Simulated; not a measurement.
## Charge state −2 of O_i (6-fold void) in TiO2 (Pbcn)

Wanted: the geometry of O_i (6-fold void) at charge −2 in TiO2 (Pbcn), and the states that it brings. We take a cell of 96 host atoms with 1 O put in.

Method: plane-wave PAW DFT, r2SCAN and PBEsol; relaxation and single points of a defect supercell at fixed charge in a uniform background.

Most raw output is cut from this account.

### Step 1. The starting structure

The cell holds 97 atoms: 32 Ti and 65 O. Cell: a = 9.092 Å, b = 11.028 Å, c = 9.789 Å, α = 90.0°, β = 90.0°, γ = 90.0°. It derives from TiO2 (space group Pbcn). Nearest the centre at fractional (0.000, 0.309, 0.375): O97 at 0.00 Å, O57 at 1.97 Å, O12 at 1.97 Å, O55 at 1.97 Å, O6 at 1.97 Å, O65 at 2.04 Å, O8 at 2.04 Å, Ti1 at 2.30 Å. The cell carries charge −2.

Known beforehand: the electronic dielectric constant, (8.12, 6.56, 7.66), and the static one, (96.87, 32.60, 88.34), computed on the host (DFPT, PBEsol, on the r2SCAN cell), and a cell off the functional's own equilibrium shifts the ionic part.

The cell's shortest repeat is 9.1 Å.

The total moment is held at 2 μB.

### Step 2. Geometry, r2SCAN

Each atom starts 0.05 Å or so off its site in a random direction: a symmetric start keeps its symmetry, and would miss off-centre moves and Jahn–Teller distortions. Forces are taken at one point at (¼, ¼, ¼). The cell holds 2 electrons more than the neutral one, with a uniform background that keeps it neutral on the whole. The moment is locked at 2 μB to get this spin state; other moments, where tried, are runs of their own.

The input, qm2_M2.relax/input.yaml:

```yaml
crystal:
  lattice:
    - [9.09218302, 0.0, 0.0]
    - [0.0, 11.02768453, 0.0]
    - [0.0, 0.0, 9.78927108]
  atoms:
    - { symbol: Ti, position: [0.25, 0.33790859, 0.375] }
    - { symbol: Ti, position: [0.0, 0.41209141, 0.125] }
    - { symbol: Ti, position: [0.25, 0.16209141, 0.125] }
    - { symbol: Ti, position: [0.0, 0.08790859, 0.375] }
    - { symbol: O, position: [0.36443559, 0.30908112, 0.04041709] }
    - { symbol: O, position: [0.11443559, 0.44091888, 0.45958291] }
    - { symbol: O, position: [0.38556441, 0.44091888, 0.29041709] }
    - { symbol: O, position: [0.13556441, 0.30908112, 0.20958291] }
    - { symbol: O, position: [0.36443559, 0.19091888, 0.29041709] }
    - { symbol: O, position: [0.11443559, 0.05908112, 0.20958291] }
[... 1 atom line left out ...]
    - { symbol: O, position: [0.13556441, 0.19091888, 0.45958291] }
[... 1 atom line left out ...]
    - { symbol: Ti, position: [0.0, 0.41209141, 0.625] }
    - { symbol: Ti, position: [0.25, 0.16209141, 0.625] }
[... 1 atom line left out ...]
    - { symbol: O, position: [0.36443559, 0.30908112, 0.54041709] }
    - { symbol: O, position: [0.11443559, 0.44091888, 0.95958291] }
[... 1 atom line left out ...]
    - { symbol: O, position: [0.13556441, 0.30908112, 0.70958291] }
[... 1 atom line left out ...]
    - { symbol: O, position: [0.11443559, 0.05908112, 0.70958291] }
    - { symbol: O, position: [0.38556441, 0.05908112, 0.54041709] }
    - { symbol: O, position: [0.13556441, 0.19091888, 0.95958291] }
[... 3 atom lines left out ...]
    - { symbol: Ti, position: [0.0, 0.58790859, 0.375] }
[... 1 atom line left out ...]
    - { symbol: O, position: [0.11443559, 0.94091888, 0.45958291] }
[... 3 atom lines left out ...]
    - { symbol: O, position: [0.11443559, 0.55908112, 0.20958291] }
[... 1 atom line left out ...]
    - { symbol: O, position: [0.13556441, 0.69091888, 0.45958291] }
[... 9 atom lines left out ...]
    - { symbol: O, position: [0.11443559, 0.55908112, 0.70958291] }
[... 2 atom lines left out ...]
    - { symbol: Ti, position: [0.75, 0.33790859, 0.375] }
[... 1 atom line left out ...]
    - { symbol: Ti, position: [0.75, 0.16209141, 0.125] }
[... 1 atom line left out ...]
    - { symbol: O, position: [0.86443559, 0.30908112, 0.04041709] }
    - { symbol: O, position: [0.61443559, 0.44091888, 0.45958291] }
    - { symbol: O, position: [0.88556441, 0.44091888, 0.29041709] }
    - { symbol: O, position: [0.63556441, 0.30908112, 0.20958291] }
    - { symbol: O, position: [0.86443559, 0.19091888, 0.29041709] }
    - { symbol: O, position: [0.61443559, 0.05908112, 0.20958291] }
    - { symbol: O, position: [0.88556441, 0.05908112, 0.04041709] }
    - { symbol: O, position: [0.63556441, 0.19091888, 0.45958291] }
[... 2 atom lines left out ...]
    - { symbol: Ti, position: [0.75, 0.16209141, 0.625] }
[... 1 atom line left out ...]
    - { symbol: O, position: [0.86443559, 0.30908112, 0.54041709] }
[... 1 atom line left out ...]
    - { symbol: O, position: [0.88556441, 0.44091888, 0.79041709] }
    - { symbol: O, position: [0.63556441, 0.30908112, 0.70958291] }
    - { symbol: O, position: [0.86443559, 0.19091888, 0.79041709] }
[... 1 atom line left out ...]
    - { symbol: O, position: [0.88556441, 0.05908112, 0.54041709] }
[... 7 atom lines left out ...]
    - { symbol: O, position: [0.88556441, 0.94091888, 0.29041709] }
[... 1 atom line left out ...]
    - { symbol: O, position: [0.86443559, 0.69091888, 0.29041709] }
[... 1 atom line left out ...]
    - { symbol: O, position: [0.88556441, 0.55908112, 0.04041709] }
[... 11 atom lines left out ...]
    - { symbol: O, position: [0.88556441, 0.55908112, 0.54041709] }
[... 1 atom line left out ...]
    - { symbol: O, position: [0.0, 0.308589, 0.375] }
  host:
    repeats: [2, 2, 2]
    atoms:
      - { symbol: Ti, position: [0.5, 0.67581718, 0.75] }
      - { symbol: Ti, position: [0.0, 0.82418282, 0.25] }
      # ... 10 more atoms of the perfect host
total_charge: -2
basis:
  ecutwfc: 500
  xc_grid: 2
hamiltonian:
  xc: r2scan
  pseudopotentials: { kind: paw, paw: { folder: soft_1 } }
kpoints:
  mp_grid: { grid: [1, 1, 1], shift: [0.25, 0.25, 0.25] }
magnetization:
  spin_polarized: true
  initial_magnetization: 2
  spin_locking: { lock_magnetization: hard }
scf:
  occupations: { method: fixed }
  max_iter: 60
output:
  forces: true
  charged_corrections:
    epsilon: [8.12, 6.56, 7.66]
    static_epsilon: [96.87, 32.6, 88.34]
    defect_position: [0.0, 0.308589, 0.375]
relax:
  f_tol: 0.02
  max_steps: 80
  random_displacement: { amplitude: 0.05, seed: 3312 }
checkpoint:
  write: "../qm2_M2.relax.run"
  compress: false
  write_wavefunctions: true
  write_every: 100000
```

Run with:

```sh
$ dft run input.yaml --threads 32 --pin off --max-ram 56524MiB --backend cuda --events-out ev --progress --plain --runs-dir out --max-vram 78GiB
```

Wall time 37 s (1 × NVIDIA GB200 with 32 threads of Arm Neoverse V2, shared host); peak memory 3 GiB; 2.1 min of CPU time.

Step by step (22 of 24):

```
step  energy less that of the first step (eV)  largest force component (eV/Å)
   1                                   0.0000                          3.9843
   2                                  -4.1194                          2.5501
   3                                  -5.5394                          0.7201
   4                                  -5.8189                          0.4382
   5                                  -5.9950                          0.6900
   6                                  -6.0675                          0.1975
   8                                  -6.1322                          0.1416
   9                                  -6.1403                          0.2396
  10                                  -6.1699                          0.0807
  11                                  -6.1932                          0.2019
  12                                  -6.2282                          0.3284
  13                                  -6.2463                          0.5352
  14                                  -6.3028                          0.2730
  15                                  -6.3352                          0.2638
  16                                  -6.3675                          0.1125
  17                                  -6.3550                          0.3311
  19                                  -6.3609                          0.2217
  20                                  -6.3777                          0.0430
  21                                  -6.3789                          0.0435
  22                                  -6.3803                          0.0526
  23                                  -6.3811                          0.0263
  24                                  -6.3815                          0.0171
```

Relaxation steps 17, 19 were tried and not accepted.

The atoms that moved most (Å, from the sites as typed, ahead of the random displacement):

```
atom      dx      dy      dz  length
 O97  -0.376  -0.489  -0.844   1.046
 O57  -0.528  -0.507   0.142   0.746
  O8   0.294   0.152  -0.108   0.348
 O55  -0.106   0.226  -0.002   0.249
Ti49   0.146  -0.193  -0.054   0.248
 Ti2  -0.043  -0.083   0.152   0.178
 O58  -0.153  -0.009  -0.079   0.173
 O60  -0.100   0.049   0.101   0.150
```

The largest force component ends at 0.0171 eV/Å, within the tolerance of 0.02 eV/Å. The energy fell by 6.38 eV, counted from the randomly displaced start.

Neighbours of O97 at the end:

```
atom  distance (Å)
 O57         1.916
Ti49         2.018
 Ti4         2.041
 Ti2         2.148
  O8         2.195
 O55         2.307
 O12         2.518
 O53         2.637
```

### Step 3. Single point on the relaxed structure

The relaxed structure is kept and the sampling changed to a 2×2×2 shifted mesh. This run also reports how far each state near the gap is spread, and the spin density at the nuclei.

The sampling is now a 2×2×2 shifted mesh.

The input, qm2_M2.point/input.yaml:

```yaml
crystal:
  checkpoint: "../qm2_M2.relax.run"
  host: checkpoint
total_charge: -2
basis:
  ecutwfc: 500
  xc_grid: 2
hamiltonian:
  xc: r2scan
  pseudopotentials: { kind: paw, paw: { folder: soft_1 } }
kpoints:
  mp_grid: { grid: [2, 2, 2], shift: [0.5, 0.5, 0.5] }
magnetization:
  spin_polarized: true
  initial_magnetization: 2
  spin_locking: { lock_magnetization: hard }
scf:
  occupations: { method: fermi_dirac, width: 0.01 }
  max_iter: 60
output:
  forces: true
  eigenvalues: true
  charged_corrections:
    epsilon: [8.12, 6.56, 7.66]
    static_epsilon: [96.87, 32.6, 88.34]
    defect_position: [0.0, 0.308589, 0.375]
  eigenstates: { localisation: true }
  populations: true
  efg: {}
  band_densities: [{ bands: [v1, v1] }, { bands: [c1, c1] }]
  write_density: true
  write_potential: true
  volumetric_format: npy
checkpoint:
  read: "../qm2_M2.relax.run"
  write: "../qm2_M2.point.run"
  compress: false
  write_wavefunctions: false
  write_every: 100000
```

It took 14 s on 1 × NVIDIA GB200 with 32 threads; peak memory 3.8 GiB.

Under r2SCAN at a 2×2×2 shifted mesh the largest force component on this structure is 0.04 eV/Å.

States next to the filling edge at the first k-point, on the run's own zero (eigenstates.tsv). The participation number counts the atoms that a state is spread over, of 97; bands count from 0.

```
spin  band  energy (eV)  occupation  participation  largest share on  share
down   381        8.485        1.00           44.6               O33   0.06
down   382        8.516        1.00           44.3               O19   0.05
down   383        8.537        1.00           36.4               O60   0.08
down   384        8.559        1.00           38.3               O55   0.07
down   385        8.696        1.00           24.0               O55   0.11
down   386        8.927        1.00           10.1                O8   0.23
down   387       11.218        0.00            5.5               O97   0.34
down   388       11.857        0.00           26.4              Ti86   0.09
down   389       11.869        0.00           30.9              Ti26   0.07
down   390       11.895        0.00           37.2              Ti61   0.06
down   391       11.908        0.00           37.6              Ti87   0.05
  up   383        8.505        1.00           43.8               O19   0.07
  up   384        8.520        1.00           32.3               O54   0.11
  up   385        8.614        1.00           39.2               O58   0.07
  up   386        8.737        1.00           18.2               O55   0.13
  up   387        9.514        1.00            5.3               O97   0.30
  up   388       11.626        1.00           10.6              Ti49   0.26
  up   389       11.836        0.00           32.1              Ti86   0.07
  up   390       11.847        0.00           37.6              Ti75   0.06
  up   391       11.871        0.00           37.8              Ti87   0.06
  up   392       11.890        0.00           34.9              Ti52   0.06
  up   393       11.915        0.00           36.0              Ti39   0.05
```

Under r2SCAN at the first k-point of a 2×2×2 shifted mesh, the highest filled state is spin up, spread over 11 of 97 atoms, and the lowest empty one, 0.41 eV below it, is spin down, spread over 5 of 97 atoms.

The largest moments in the atoms' spheres: O97 0.48, O57 0.34, Ti49 0.24, Ti51 0.10, O8 0.07, Ti14 0.06 μB.

Isotropic hyperfine couplings from the contact spin densities (Fermi contact term with core polarisation, no dipolar part), the largest:

```
atom  isotope  distance from the centre (Å)  contact spin density (e/Å³)  A (MHz)
 O97      17O                          1.05                        0.675    -30.3
 O57      17O                          2.61                        0.471    -21.2
Ti49     47Ti                          2.13                       -0.464      8.7
  O8      17O                          2.31                        0.165     -7.4
 O58      17O                          4.89                        0.110     -4.9
 Ti4     47Ti                          2.33                       -0.216      4.0
Ti51     47Ti                          3.81                       -0.212      4.0
 Ti2     47Ti                          2.53                      -0.0933      1.7
 O65      17O                          2.08                      -0.0359      1.6
Ti14     47Ti                          2.70                      -0.0845      1.6
```

### Step 4. Levels and charges at this geometry, PBEsol

PBEsol on the same structure is run to see how far the result rests on the functional, though not on the errors that semilocal functionals share; the sampling changes too, to one point at (¼, ¼, ¼), so differences hold both changes. This run also reports how far each state near the gap is spread, and the spin density at the nuclei.

The sampling is now one point at (¼, ¼, ¼).

The input, qm2_M2.pbesol/input.yaml:

```yaml
crystal:
  checkpoint: "../qm2_M2.relax.run"
  host: checkpoint
total_charge: -2
basis:
  ecutwfc: 420
  xc_grid: 2
hamiltonian:
  xc: pbesol
  pseudopotentials: { kind: paw, paw: { folder: soft_1 }, xc_functional: pbe }
kpoints:
  mp_grid: { grid: [1, 1, 1], shift: [0.25, 0.25, 0.25] }
magnetization:
  spin_polarized: true
  initial_magnetization: 2
  spin_locking: { lock_magnetization: hard }
scf:
  occupations: { method: fermi_dirac, width: 0.01 }
  max_iter: 60
output:
  forces: true
  eigenvalues: true
  charged_corrections:
    epsilon: [8.12, 6.56, 7.66]
    static_epsilon: [96.87, 32.6, 88.34]
    defect_position: [0.0, 0.308589, 0.375]
  eigenstates: { localisation: true }
  populations: true
  efg: {}
checkpoint:
  write: "../qm2_M2.pbesol.run"
  compress: false
  write_wavefunctions: false
  write_every: 100000
```

The job ended after 6.2 s (1 × NVIDIA GB200 with 32 threads; peak memory 2.3 GiB).

Under PBEsol at one point at (¼, ¼, ¼) the largest force component on this structure is 0.21 eV/Å, so it isn't at rest in these settings.

Under PBEsol at one point at (¼, ¼, ¼), the highest filled state is spin up, spread over 16 of 97 atoms, and the lowest empty one, 0.71 eV below it, is spin down, spread over 5 of 97 atoms.

The largest moments in the atoms' spheres: O97 0.43, O57 0.32, Ti49 0.18, Ti51 0.08, O8 0.07, Ti14 0.06 μB.

Isotropic hyperfine couplings from the contact spin densities (Fermi contact term with core polarisation, no dipolar part), the largest:

```
atom  isotope  distance from the centre (Å)  contact spin density (e/Å³)  A (MHz)
 O97      17O                          1.05                        0.262    -11.8
 O57      17O                          2.61                        0.171     -7.7
Ti49     47Ti                          2.13                       -0.308      5.8
  O8      17O                          2.31                       0.0974     -4.4
 O58      17O                          4.89                       0.0970     -4.4
```

From the caveats of place-levels on the r2SCAN run of this state at a 2×2×2 shifted mesh, each cut to its opening words:

- charge −2 (2 μB): it parts from the run at its places by a charge that spreads by about 1.7 Å along one vector (1.6 Å or more is wide), by the spins about the atoms, where the [...]
- charge −2 (2 μB): its displacements don't fall off away from the defect: farther atoms stand 0.035 Å off the host's places
- charge −2 (2 μB): its moments are held at its close (magnetization.spin_locking), by a field of 0.210 eV a Bohr magneton, and its energy and levels are of the state that this [...]
- charge −2 (2 μB): flagged: stability check not made

### Step 5. Outcome

| Item | Value |
| --- | --- |
| charge | −2 |
| total moment | 2.00 μB, locked in the input |
| energy over the lowest state of this charge, uncorrected | 1.45 eV |
| energy gained in the first finished relaxation of this state as set up | 6.38 eV, from the start as set up |
| largest displacement from the places given at the start (r2SCAN) | 1.05 Å |
| neighbours of O97 (r2SCAN) | O 1.92, Ti 2.02, Ti 2.04, Ti 2.15, O 2.20, O 2.31 Å |
| correction by place-levels, image charge and alignment (r2SCAN) | -0.26 eV |
| highest filled state at the first k-point (r2SCAN, 2×2×2 shifted mesh) | spin up, spread over 11 of 97 atoms |
| lowest empty state at the first k-point (r2SCAN, 2×2×2 shifted mesh) | 0.41 eV below it, spin down, spread over 5 of 97 atoms |
| largest moment in an atom's sphere (r2SCAN, 2×2×2 shifted mesh) | 0.48 μB on O97 |
| largest contact hyperfine coupling (r2SCAN, 2×2×2 shifted mesh) | -30 MHz (17O, O97) |
| highest filled state at the first k-point (PBEsol, one point at (¼, ¼, ¼)) | spin up, spread over 16 of 97 atoms |
| lowest empty state at the first k-point (PBEsol, one point at (¼, ¼, ¼)) | 0.71 eV below it, spin down, spread over 5 of 97 atoms |
| largest moment in an atom's sphere (PBEsol, one point at (¼, ¼, ¼)) | 0.43 μB on O97 |

**Reading.** At charge −2 the cell relaxes by 6.38 eV from its start (a figure that depends in part on that start) in its first finished relaxation; after the last one (r2SCAN) atoms stand up to 1.05 Å from the places given at the start; at the first k-point (r2SCAN, 2×2×2 shifted mesh) the highest filled state is spread over 11 of 97 atoms and the lowest empty one lies 0.41 eV below it. place-levels (r2SCAN) holds charge −2 at 0 μB (lowest) and 2 μB (1.41 eV over the lowest), and puts (−1/−2) at 1.56 eV (no change of the lowest state) above the valence top, with a gap of 3.05 eV. Another run of this charge, with another spin or start, lies 1.45 eV lower under r2SCAN at a 2×2×2 shifted mesh, so this is not the ground state. The energy fell by 6.382 eV from the randomly displaced start; against the sites as typed, O97 ends farthest off, by 1.05 Å. O97 ends 1.05 Å from where it was put, so the defect's name tells the start alone. What this leaves open (r2SCAN results): r2SCAN makes the gap too small and tends to spread out bound carriers.

[Logs are printed without paths, hosts, clocks, repeated set-up lines and the standing remarks that a program may print on its own settings, such as how far it seeks lower states.]

[Hosts, paths, dates, database ids (printed as entryN), source tags and the programs' standing remarks are cut or masked in the printed files.]

[A defect's name tells the site on which it was built; relaxed atoms can leave that site.]

[For some hosts the program warned that the k-mesh of the response run may be too coarse for force constants and the static dielectric constant; such warnings are not shown here.]
